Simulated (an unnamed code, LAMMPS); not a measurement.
## Liquid mixture of tetramethylsilane and dimethyl sulfoxide at 300 K (95 atoms): a reference run and its variants

Density of this cell: 0.693 g/cm³. The cell holds 95 atoms: 22 C, 5 Si, 66 H, 1 S and 1 O. Its edges and angles: a = 10.756 Å, b = 10.756 Å, c = 10.756 Å, α = 90.0°, β = 90.0°, γ = 90.0°. 5 tetramethylsilane, 1 dimethyl sulfoxide placed at random, at 0.693 g/cm³; overlaps pushed apart, then 10 ps at 450 K with MMFF94 bonds, angles, torsions, charges and radii (Halgren, J. Comput. Chem. 17, 490 (1996)) in harmonic and 12-6 forms. Snapshot after 20 ps at 300 K and fixed volume.

Geometry: as in the input.

Reference run: Kohn-Sham DFT, PBE+D3(BJ), PAW (set soft_2), plane waves (unnamed code), cutoff 420 eV, Γ point, gaussian smearing of 0.05 eV.

| Property | Result |
| --- | --- |
| r.m.s. force component | 0.81 eV/Å |
| pressure | 3.402 GPa |
| gap (highest filled to lowest empty level) | 4.127 eV |
| SCF cycles | 9 |
| time | 7.5 s on 4 threads of Arm Neoverse V2, shared host |

Q: Estimate how much each variant changes the results, and its time and memory.
- r2SCAN+rVV10 (500 eV)
- cutoff 600 eV
- k-mesh 2×2×2
- functional r2SCAN+D3(BJ) (500 eV)

Each row is set against the plane-wave reference (Kohn-Sham DFT, PBE+D3(BJ), PAW (set soft_2), plane waves; r.m.s. force component 0.810 eV/Å). Energies are set beside the reference only for runs with its functional, potentials and electron count. The program adds a Pulay correction for the finite basis to its stress, so pressure follows the cutoff otherwise than in a code without one. Times are for 4 threads of Arm Neoverse V2, shared host. The reference's time includes grids, which some other runs skip.

| run | Δ force, r.m.s. (meV/Å) | share of r.m.s. force (%) | Δ energy (meV/atom) | Δ pressure (GPa) | Δ gap (eV) | cycles | time | host memory (GiB) |
| --- | --- | --- | --- | --- | --- | --- | --- | --- |
| reference | - | - | - | - | - | 9 | 7.5 s | 1.1 |
| r2SCAN+rVV10 (500 eV) | 111 | 13.7 | - | -0.961 | 0.527 | 9 | 91 s | 4.0 |
| cutoff 600 eV | 5.44 | 0.671 | -2.60 | -0.0297 | 4.0e-4 | 9 | 13 s | 1.8 |
| k-mesh 2×2×2 | 2.40 | 0.296 | -0.275 | -0.0039 | -0.0152 | 9 | 54 s | 4.9 |
| functional r2SCAN+D3(BJ) (500 eV) | 126 | 15.6 | - | -1.08 | 0.637 | 9 | 26 s | 2.9 |

Among the changes of functional, dispersion, potentials or spin set against this reference, functional r2SCAN+D3(BJ) (500 eV) moves the forces most, by 126 meV/Å r.m.s. (16 %). Among numerical settings the force difference runs from 2.4 meV/Å (k-mesh 2×2×2) to 5.4 meV/Å (cutoff 600 eV). 

[Hosts, paths, dates, database ids (printed as entryN), source tags and the programs' standing remarks are cut or masked in the printed files.]

[The MMFF94 radii named for the starting cell were scaled by 0.96; in molecules described by MMFF94, hydrogen bound to N, O or S took a small fixed 12-6 site in their place.]
